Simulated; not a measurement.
**Tuning the hybrid under G0W0: Bi2Se3 (R-3m)**

Wanted: the sensitivity of G0W0 for Bi2Se3 (R-3m) to the exact-exchange fraction.

Calculated with an electronic-structure code; G0W0 on a series of starts, plane waves, PAW.

**Experimental background.**

- Gap 215 ± 10 meV: direct gap at Gamma, corrected for Burstein-Moss shift; infrared ellipsometry, critical point fit; 10 K; film on BaF2(111) (“Interband absorption edge in topological insulators Bi2(Te1-xSex)3”, 2017, arxiv:1711.08177).

- Gap 220 ± 5 meV: direct gap from earlier experiment; luminescence, transmission and magneto-transport; 10 K; bulk crystal (quoted in “Interband absorption edge in topological insulators Bi2(Te1-xSex)3”, 2017, arxiv:1711.08177).

- Gap 0.35 eV: direct optical gap from Tauc plot; FTIR absorption; film on Al2O3 (001) (“Structural, Optical, Electrical, and Thermoelectric Properties of Bi2Se3 Films Deposited at a High Se/Bi Flow Rate”, 2023, pmc:10609111).

- Gap 0.47 eV: direct optical gap from (ahv)^2 versus hv plot; optical absorption; film (n-type MBE film on sapphire, about 1e17 cm-3 electrons) on Al2O3 (001) (“Epitaxial Growth of Bi2Se3 Infrared Transparent Conductive Film and Heterojunction Diode by Molecular Beam Epitaxy”, 2022, pmc:8822219).

### 1. Set-up

The structure is trigonal, space group R-3m (No. 166). The conventional cell has a = 4.191 Å, b = 4.191 Å, c = 29.929 Å, α = 90.00°, β = 90.00°, γ = 120.00°. Nearest to Bi lie 6 Se at 2.89 to 3.11 Å. Se has 6 Bi at 3.11 Å nearest. Se has 3 Bi at 2.89 Å nearest. Farther neighbours and most contacts between anions are not listed.

The cell and positions are those that the Materials Project relaxed with its own functionals (PBE, PBE+U or r2SCAN), kept fixed. Spin-orbit coupling is left out unless a step names it.

### 2. Start PBE

Now the one-shot GW correction: screening in the RPA, then the self-energy of the levels asked for. This step takes PAW set soft_1 files.

This step: G0W0 on PBE, plane waves, PAW; PAW set soft_1.

input.yaml

```yaml
crystal:
  lattice:
    - [2.0956832629, 1.209943296, 9.9762290674]
    - [-2.0956832629, 1.209943296, 9.9762290674]
    - [0.0, -2.419886592, 9.9762290674]
  atoms:
    - { symbol: Bi, position: [0.398435, 0.398435, 0.398435] }
    - { symbol: Bi, position: [0.601565, 0.601565, 0.601565] }
    - { symbol: Se, position: [0.0, 0.0, 0.0] }
    - { symbol: Se, position: [0.215715, 0.215715, 0.215715] }
    - { symbol: Se, position: [0.784285, 0.784285, 0.784285] }
kpoints:
  mp_grid: { grid: [4, 4, 4] }
hamiltonian:
  xc: pbe
  pseudopotentials: { kind: paw, paw: { folder: soft_1 } }
scf:
  occupations: { method: fixed }
gw:
  n_empty_bands: 633
  ecut_chi: 150.0
  qp_bands: [v2, c2]
  qp_kpoints: band_edges
  screening: { model: contour_deformation }
```

Run with:

```bash
dft run input.yaml --threads 3 --pin off --max-ram 92160MiB --backend cuda --events-out ev --progress --plain --runs-dir out --devices 1 --max-vram 13GiB
```

Numbers of over 12 decimals in the logs are rounded to 6 here.

What it wrote:

```text
GPUs: using 1 of 1 available (devices: 1).
Engine: dft, x86_64-unknown-linux-gnu
Pseudopotentials: kind: paw
Pseudopotential: Bi, paw, valence charge 15, recommended cutoff 420 eV (normal), soft_1/Bi.paw
Pseudopotential: Se, paw, valence charge 16, recommended cutoff 420 eV (normal), soft_1/Se.paw
Functional definition: PBE
  parameter kappa = 0.804
  parameter beta = 0.066725
  exchange = pbe_x(kappa = kappa, mu = beta*pi^2/3)
  correlation = pbe_c(beta = beta)
device memory: the entry about to start is reckoned to put 4.7 GiB on a device that reports 36.1 GiB free (of which the cap on the GPU budget leaves the run 13.0 GiB)
GPU FFT provider: cuFFT
GPU libraries: cuBLAS 13.8.2, cuFFT 12.4.0, cuSOLVER 12.3.4
Crystal: 5 atoms, lattice volume = 151.778 Å³
Basis set: ecut = 420 eV, 2901 PW (Γ)
Bands: 47, of which v1, the nominal top of the filled ones, is band 39 counted from 1 (38 counted from 0)
Symmetry: 12 space group operations
Space group: R-3m (ITA 166), of the structure as read, at distance tolerance 5.3e-5 Å
k-points: 13 of 64
Non-local potential: Bi, projectors of the file, l = 0: 2, l = 1: 2, l = 2: 2, l = 3: 1
Non-local potential: Se, projectors of the file, l = 0: 2, l = 1: 2, l = 2: 3, l = 3: 1
PAW form: soft (Blöchl's): semilocal exchange-correlation on the pseudo side does not see the compensation charge
PAW one-centre angular grid: Bi, 590 points (default); XC on 64 Gauss nodes
PAW one-centre angular grid: Se, 590 points (default); XC on 64 Gauss nodes
Initial density: superposition of atomic densities (chi_scale 0.1, normalization cell, long waves kept (reshape's long-wave potential 0.42 eV rms))
Initial wavefunctions: pseudopotential atomic-orbital guess
GPU buffer pool allocated for 373248 grid points (all kernels)
GPU transforms: local potential and band sums: pruned to the plane-wave sphere, on 72×72×72
Functional: x = pbe(κ = 0.804, μ = 0.219515), c = pbe(β = 0.066725)
SCF iter   1: F=—  HF=-41208.288328 eV  |F-HF|=—  |Δ(HF+E_count)|=         —  Δρ=2.79e-2  dr2=5.14e0  ethr=3.10e-3  ⟨swp⟩=4.9  Hψ=2008  notcnv=0  defer=67
preconditioner: auto → Resta (q_TF=auto, 2.442 Å⁻¹)  ε∞=4.1  [insulator: Δε(μ)=0.021 eV  Ē_g=9.125 eV  n_scr=42 (ndim 8)  ℏωp=15.9 eV  f_vac=0.046  ε∞_Penn≈4.1]
SCF iter   2: F=—  HF=-41207.832630 eV  |F-HF|=—  |Δ(HF+E_count)|=   4.56e-1  Δρ=1.74e-2  dr2=1.13e0  ethr=3.10e-3  ⟨swp⟩=3.0  Hψ=877  notcnv=0  defer=67
SCF iter   3: F=—  HF=-41207.701680 eV  |F-HF|=—  |Δ(HF+E_count)|=   1.31e-1  Δρ=1.00e-2  dr2=1.17e-1  ethr=1.45e-3  ⟨swp⟩=2.3  Hψ=659  notcnv=0  defer=71
SCF iter   4: F=—  HF=-41207.699423 eV  |F-HF|=—  |Δ(HF+E_count)|=   2.26e-3  Δρ=1.69e-3  dr2=7.67e-3  ethr=1.50e-4  ⟨swp⟩=2.1  Hψ=1105  notcnv=0  defer=73
SCF iter   5: F=—  HF=-41207.696854 eV  |F-HF|=—  |Δ(HF+E_count)|=   2.57e-3  Δρ=8.89e-4  dr2=2.32e-3  ethr=9.84e-6  ⟨swp⟩=2.0  Hψ=1127  notcnv=0  defer=75
SCF iter   6: F=—  HF=-41207.697360 eV  |F-HF|=—  |Δ(HF+E_count)|=   5.07e-4  Δρ=2.37e-4  dr2=2.40e-4  ethr=2.97e-6  ⟨swp⟩=2.0  Hψ=728  notcnv=0  defer=75
SCF iter   7: F=—  HF=-41207.697458 eV  |F-HF|=—  |Δ(HF+E_count)|=   9.80e-5  Δρ=1.00e-4  dr2=4.43e-5  ethr=3.08e-7  ⟨swp⟩=2.0  Hψ=1097  notcnv=0  defer=25
SCF iter   8: F=—  HF=-41207.697470 eV  |F-HF|=—  |Δ(HF+E_count)|=   1.19e-5  Δρ=3.20e-5  dr2=2.33e-6  ethr=5.68e-8  ⟨swp⟩=2.0  Hψ=1104  notcnv=0  defer=20
SCF iter   9: F=—  HF=-41207.697477 eV  |F-HF|=—  |Δ(HF+E_count)|=   6.25e-6  Δρ=1.30e-5  dr2=6.81e-7  ethr=2.99e-9  ⟨swp⟩=2.0  Hψ=1098  notcnv=0  defer=20
SCF iter  10: F=-41207.697477 eV  HF=-41207.697477 eV  |F-HF|=4.14e-8  |Δ(HF+E_count)|=   8.79e-7  Δρ=2.30e-6  dr2=1.40e-8  ethr=1.28e-10  ⟨swp⟩=9.2  Hψ=2564  notcnv=0
SCF 1 converged in 10 iterations: F = -41207.697477 eV  dr2 = 1.40e-8
[...]
Free energy (F): -41207.697477 eV
Harris-Foulkes:  -41207.697477 eV  (|F-HF|=4.14e-8)
Internal energy: -41207.697477 eV  (E = F + TS)
E sigma→0 (E₀):  -41207.697477 eV
Fermi energy:    7.685369 eV
--- Per-component energies (eV) ---
  E_band       = -1423.903061
  E_kinetic    = 832.499790
  E_local      = -11141.385237  (includes V_loc(G=0)·N_el)
  E_nonlocal   = -244.976057
  E_hartree    = 5405.630500
  E_xc         = -559.076279
  E_vxc        = -533.372345  (∫ρ·V_xc dr)
  E_paw        = -27712.813033  (= ΣΔE_a)
  E_vpaw       = -1147.928405  (= ΣTr[D̂ρ^β])
  E_aug_tail   = -0.000663  (compensation charges beyond the density's cutoff)
  E_ewald      = -7787.576498
  E_smearing   = -0.000000  (= −TS)
  E_closure    = 0.000000  (closes the sum)
  Σ components = -41207.697477   (vs F -41207.697477, Δ=0.00e0)
--- Band table (eV; the first three rows and the last of 13) ---
  k-point 0: bands = [... 35 lower, 6.2254, 6.7433, 6.7433, 7.6854, 8.1305, 9.3667, 9.3667, 9.9671, ... 4 higher]
  k-point 1: bands = [... 35 lower, 6.2234, 6.6826, 6.7267, 7.3112, 9.0463, 9.8519, 10.0360, 10.6028, ... 4 higher]
  k-point 2: bands = [... 35 lower, 5.2136, 6.0380, 6.6799, 7.1812, 8.8027, 9.9270, 10.7674, 10.8559, ... 4 higher]
  k-point 12: bands = [... 35 lower, 6.4407, 6.6465, 6.6465, 7.3480, 8.4014, 9.5371, 9.5371, 9.8984, ... 4 higher]
--- G₀W₀: contour deformation, 8 samples at zero and on the imaginary axis and 1 off it, 64 q-points, 633 empty bands' worth ---
  eigenvalues of the whole cell's RPA ε∞ on this k-mesh (on a slab, of 1 + 4πα/V) = 15.0418, 19.3061, 19.3061; static W/v taken at q = 0 is 0.041871
  gw.qp_kpoints: band_edges: 10 of 13 stored k-points solved, in 1 pass; an edge of the gap read off the rows below is read off those points alone
    valence top: of the k-points left out ik 11 came nearest to being solved in a further pass, in band 39 (counted from 1, as in the quasiparticle table): it holds the edge there only if its correction is more favourable than any solved in that band by at least 0.591 eV; those differ by 0.024 eV
    conduction bottom: of the k-points left out ik 9 came nearest to being solved in a further pass, in band 40 (counted from 1, as in the quasiparticle table): it holds the edge there only if its correction is more favourable than any solved in that band by at least 0.928 eV; those differ by 0.094 eV
  `?` marks the rows in doubt; gw_qp.tsv's column doubts and the gw_qp event give each row's grounds
    ik  band        ε_KS         Σx   Σc(E_QP)       V_xc       Z   E_QP_lin       E_QP  E_QP is
     0    38      6.7433   -17.0069     1.7695   -14.7639  0.7256     6.2129     6.2698  root ?
     0    39      7.6854   -16.3301     0.5852   -15.2961  0.7408     7.2525     7.2365  root ?
     0    40      8.1305    -9.6512    -3.0670   -12.6192  0.7781     8.0316     8.0316  root
     0    41      9.3667    -9.9028    -3.4094   -13.2739  0.7616     9.3284     9.3284  root
     1    38      6.7267   -17.0159     1.7960   -14.7393  0.7229     6.2012     6.2460  root
     1    39      7.3112   -16.6455     1.0834   -15.1084  0.7334     6.8405     6.8575  root
     1    40      9.0463    -9.7369    -3.3402   -13.0097  0.7562     8.9791     8.9788  root
     1    41      9.8519   -10.3907    -3.5537   -13.9146  0.7578     9.8222     9.8222  root
     2    38      6.6799   -16.9651     1.7799   -14.6935  0.7261     6.1426     6.1883  root
     2    39      7.1812   -16.3507     0.9980   -14.8965  0.7411     6.6972     6.7250  root
     2    40      8.8027    -9.6041    -3.2110   -12.7402  0.7723     8.7277     8.7278  root
     2    41      9.9270   -10.0702    -3.4862   -13.5335  0.7568     9.9041     9.9041  root
     4    38      6.8987   -16.2144     1.2100   -14.5446  0.7298     6.4093     6.4389  root
     4    39      7.0310   -16.6508     1.3821   -14.8084  0.7276     6.5359     6.5707  root
     4    40      9.7744   -10.1627    -3.4539   -13.5778  0.7530     9.7356     9.7356  root
     4    41      9.8723   -10.2948    -3.5452   -13.8196  0.7509     9.8520     9.8519  root
[...]
7    39      7.5041   -15.9488     0.6107   -14.8902  0.7397     7.0832     7.0561  root ?
[...]
10    40      9.0601   -10.4608    -3.2530   -13.6434  0.7520     8.9900     8.9896  root
    10    41      9.9362   -10.4362    -3.5169   -13.9387  0.7513     9.9217     9.9217  root
    12    38      6.6465   -16.9389     1.8334   -14.6223  0.7209     6.1190     6.1632  root
    12    39      7.3480   -16.1694     0.9123   -14.8078  0.7323     6.9128     6.8986  root ?
    12    40      8.4014   -10.0213    -3.1450   -13.0661  0.7537     8.3015     8.3011  root
    12    41      9.5371   -10.0808    -3.4803   -13.5272  0.7511     9.5032     9.5032  root
[key lines of the parts left out:]
SCF converged after 10 iterations
```

Elapsed: 2.6 min, on 1 × NVIDIA H100 80GB HBM3 (shared by 6 runs) with 3 threads of AMD EPYC 7R13 (Zen 3), shared host; peak memory 2.5 GiB.

The column dr2 measures how far the density is from self-consistency, as an energy; F and HF (Harris–Foulkes) agree once it is small.

This step gave:

* bands summed: 672
* RPA ε∞ on this mesh (eigenvalues): 15.04, 19.31, 19.31
* plane waves in the screening matrix: 619
* q-points in the mesh: 64
* G0W0 gap on the mesh: 0.7951 eV
* k of the valence top: 0, 0, 0
* k of the conduction bottom: 0, 0, 0
* starting gap on the mesh: 0.4451 eV
* Z at the valence top: 0.7408
* Z at the conduction bottom: 0.7781
* least direct G0W0 gap on the computed points: 0.7951 eV

The gap on the mesh goes from 0.45 eV to 0.80 eV, a correction of +0.35 eV. The program marks an edge row as in doubt. Between the two edge states, bare exchange in place of the xc potential would open the gap by 4.00 eV, and correlation takes back 3.65 eV.

### 3. Start PBE with 5 % screened exact exchange

The share of exact exchange in the start is moved, to follow start and result together. These starts are built on PBE, whatever the semilocal base run was.

This step: G0W0 on PBE with a share 0.05 of screened exact exchange (omega 0.2078 1/A), plane waves, PAW; PAW set soft_1.

Edit input.yaml of step 2 so:

```diff
@@ -14,3 +14,6 @@
 hamiltonian:
-  xc: pbe
+  xc:
+    exchange: pbe
+    correlation: pbe
+    exx: { coeff: 0.05, omega: 0.2078 }
   pseudopotentials: { kind: paw, paw: { folder: soft_1 } }
```

What it wrote:

```text
GPUs: using 1 of 1 available (devices: 1).
[...]
davidson cushion auto → on  (no smearing: the cushion is to keep the highest requested band from converging to the state above it; pin scf.eigensolver.cushion to override)
[...]
GPU FFT provider: cuFFT
GPU libraries: cuBLAS 13.8.2, cuFFT 12.4.0, cuSOLVER 12.3.4
Crystal: 5 atoms, lattice volume = 151.778 Å³
Basis set: ecut = 420 eV, 2901 PW (Γ)
Bands: 47, of which v1, the nominal top of the filled ones, is band 39 counted from 1 (38 counted from 0)
Symmetry: 12 space group operations
[...]
k-points: 13 of 64
[...]
GPU buffer pool allocated for 373248 grid points (all kernels)
[...]
SCF iter   1: F=—  HF=-41208.171089 eV  |F-HF|=—  |Δ(HF+E_count)|=         —  Δρ=2.80e-2  dr2=5.01e0  ethr=1.00e-1  ⟨swp⟩=8.8  Hψ=1753  notcnv=0
[...]
1    41      9.8895   -10.3310    -3.5491   -13.8364  0.7602     9.8453     9.8458  root
     2    38      6.5714   -16.9642     1.6978   -14.7890  0.7307     6.1075     6.0940  root ?
     2    39      7.1011   -16.3561     0.9512   -14.9694  0.7452     6.6731     6.6657  root
     2    40      8.8263    -9.5427    -3.2221   -12.6844  0.7751     8.7459     8.7459  root
[...]
6    38      6.3391   -16.7777     1.8503   -14.4588  0.7195     5.8817     5.8704  root ?
[...]
7    39      7.4410   -16.0535     0.6673   -15.0029  0.7443     7.0613     7.0578  root ?
[...]
10    38      6.5981   -16.8956     1.7070   -14.7250  0.7278     6.1431     6.1345  root ?
[...]
10    41      9.9672   -10.3807    -3.5075   -13.8631  0.7561     9.9421     9.9421  root
    12    38      6.5383   -16.9404     1.7705   -14.7204  0.7268     6.0821     6.0888  root
    12    39      7.2779   -16.2546     0.9410   -14.9207  0.7381     6.8883     6.8850  root ?
    12    40      8.4152    -9.8935    -3.1808   -12.9793  0.7609     8.3203     8.3201  root
    12    41      9.5612   -10.0266    -3.4730   -13.4585  0.7571     9.5201     9.5201  root
[key lines of the parts left out:]
Free energy (F): -41209.945426 eV
Fermi energy:    7.620560 eV
```

Wall time 3.3 min (1 × NVIDIA H100 80GB HBM3 (shared by 6 runs) with 3 threads); peak memory 3.1 GiB.

Numbers from this step:

```
bands summed                                 : 672
RPA ε∞ on this mesh (eigenvalues)            : 13.09, 17.82, 17.82
plane waves in the screening matrix          : 619
q-points in the mesh                         : 64
G0W0 gap on the mesh                         : 0.8192 eV
k of the valence top                         : 0, 0, 0
k of the conduction bottom                   : 0, 0, 0
starting gap on the mesh                     : 0.5277 eV
Z at the valence top                         : 0.7451
Z at the conduction bottom                   : 0.7810
least direct G0W0 gap on the computed points : 0.8192 eV
```

Against the run with 4×4×4 mesh, 633 empty bands, screening to 150 eV, PAW set soft_1 files on PBE, the gap moves by +0.02 eV, while the start moved by +0.08 eV.

### 4. Start PBE with 15 % screened exact exchange

This step: G0W0 on PBE with a share 0.15 of screened exact exchange (omega 0.2078 1/A), plane waves, PAW; PAW set soft_1.

Edit input.yaml of step 3 so:

```diff
@@ -17,3 +17,3 @@
     correlation: pbe
-    exx: { coeff: 0.05, omega: 0.2078 }
+    exx: { coeff: 0.15, omega: 0.2078 }
   pseudopotentials: { kind: paw, paw: { folder: soft_1 } }
```

What it wrote:

```text
GPUs: using 1 of 1 available (devices: 1).
[...]
GPU FFT provider: cuFFT
GPU libraries: cuBLAS 13.8.2, cuFFT 12.4.0, cuSOLVER 12.3.4
Crystal: 5 atoms, lattice volume = 151.778 Å³
Basis set: ecut = 420 eV, 2901 PW (Γ)
Bands: 47, of which v1, the nominal top of the filled ones, is band 39 counted from 1 (38 counted from 0)
Symmetry: 12 space group operations
[...]
k-points: 13 of 64
[...]
1    40      9.1286    -9.5441    -3.3578   -12.8129  0.7753     9.0398     9.0396  root
     1    41      9.9693   -10.2123    -3.5361   -13.6752  0.7649     9.8963     9.8961  root
[...]
12    38      6.3175   -16.9437     1.7161   -14.9225  0.7382     6.0101     6.0123  root
    12    39      7.1318   -16.4001     0.9704   -15.1425  0.7489     6.8426     6.8445  root
    12    40      8.4515    -9.6621    -3.2376   -12.8062  0.7740     8.3582     8.3580  root
    12    41      9.6135    -9.9185    -3.4567   -13.3174  0.7684     9.5557     9.5556  root
[key lines of the parts left out:]
Free energy (F): -41214.482185 eV
Fermi energy:    7.486219 eV
```

Elapsed: 2.6 min, on 1 × NVIDIA H100 80GB HBM3 (shared by 6 runs) with 3 threads; peak memory 3.1 GiB; 3.8 min of CPU time.

Numbers from this step:

```
bands summed                                 : 672
RPA ε∞ on this mesh (eigenvalues)            : 10.69, 15.37, 15.37
plane waves in the screening matrix          : 619
G0W0 gap on the mesh                         : 0.8932 eV
k of the valence top                         : 0, 0, 0
k of the conduction bottom                   : 0, 0, 0
starting gap on the mesh                     : 0.7064 eV
least direct G0W0 gap on the computed points : 0.8932 eV
```

Against the run with 4×4×4 mesh, 633 empty bands, screening to 150 eV, PAW set soft_1 files on PBE with 5 % screened exact exchange, the gap moves by +0.07 eV, while the start moved by +0.18 eV.

### 5. Start PBE with 30 % screened exact exchange

This step: G0W0 on PBE with a share 0.3 of screened exact exchange (omega 0.2078 1/A), plane waves, PAW; PAW set soft_1.

Edit input.yaml of step 4 so:

```diff
@@ -17,3 +17,3 @@
     correlation: pbe
-    exx: { coeff: 0.15, omega: 0.2078 }
+    exx: { coeff: 0.3, omega: 0.2078 }
   pseudopotentials: { kind: paw, paw: { folder: soft_1 } }
```

What it wrote:

```text
GPUs: using 1 of 1 available (devices: 1).
[...]
GPU FFT provider: cuFFT
GPU libraries: cuBLAS 13.8.2, cuFFT 12.4.0, cuSOLVER 12.3.4
Crystal: 5 atoms, lattice volume = 151.778 Å³
Basis set: ecut = 420 eV, 2901 PW (Γ)
Bands: 47, of which v1, the nominal top of the filled ones, is band 39 counted from 1 (38 counted from 0)
Symmetry: 12 space group operations
[...]
k-points: 13 of 64
[...]
1    40      9.2276    -9.3595    -3.3632   -12.6003  0.7903     9.1054     9.1051  root
     1    41     10.1003   -10.0365    -3.5126   -13.4222  0.7806     9.9736     9.9733  root
[...]
12    38      6.0380   -15.8541     0.7467   -14.9496  0.7857     5.8780     5.8802  root
    12    39      6.8990   -16.5661     0.9804   -15.4661  0.7641     6.7793     6.7796  root
    12    40      8.5268    -9.3659    -3.2922   -12.5478  0.7908     8.4166     8.4164  root
    12    41      9.7025    -9.7579    -3.4284   -13.0963  0.7843     9.6126     9.6125  root
[key lines of the parts left out:]
Free energy (F): -41221.388156 eV
Fermi energy:    7.274488 eV
```

Elapsed: 2.9 min, on 1 × NVIDIA H100 80GB HBM3 (shared by 6 runs) with 3 threads; peak memory 3.1 GiB; 4.2 min of CPU time.

This step gave:

| Item | Value |
| --- | --- |
| bands summed | 672 |
| RPA ε∞ on this mesh (eigenvalues) | 8.648, 12.62, 12.62 |
| plane waves in the screening matrix | 619 |
| G0W0 gap on the mesh | 1.021 eV |
| k of the valence top | 0, 0, 0 |
| k of the conduction bottom | 0, 0, 0 |
| starting gap on the mesh | 1.005 eV |
| least direct G0W0 gap on the computed points | 1.021 eV |

Against the run with 4×4×4 mesh, 633 empty bands, screening to 150 eV, PAW set soft_1 files on PBE with 15 % screened exact exchange, the gap moves by +0.13 eV, while the start moved by +0.30 eV.

(Continued in part 2 of 2.)

[Paths, hosts, dates, memory and timing lines, banners, echoed tables and standing remarks are left out of the program output.]

[Logs are printed without paths, hosts, clocks, repeated set-up lines and the standing remarks that a program may print on its own settings, such as how far it seeks lower states.]

[Runs of the session that timed out or met a known fault of the program may be left out.]

[Cells called generated may have been cut or substituted from an entry of the Crystallography Open Database or the Materials Project.]

[Hosts, paths, dates, database ids (printed as entryN), source tags and the programs' standing remarks are cut or masked in the printed files.]
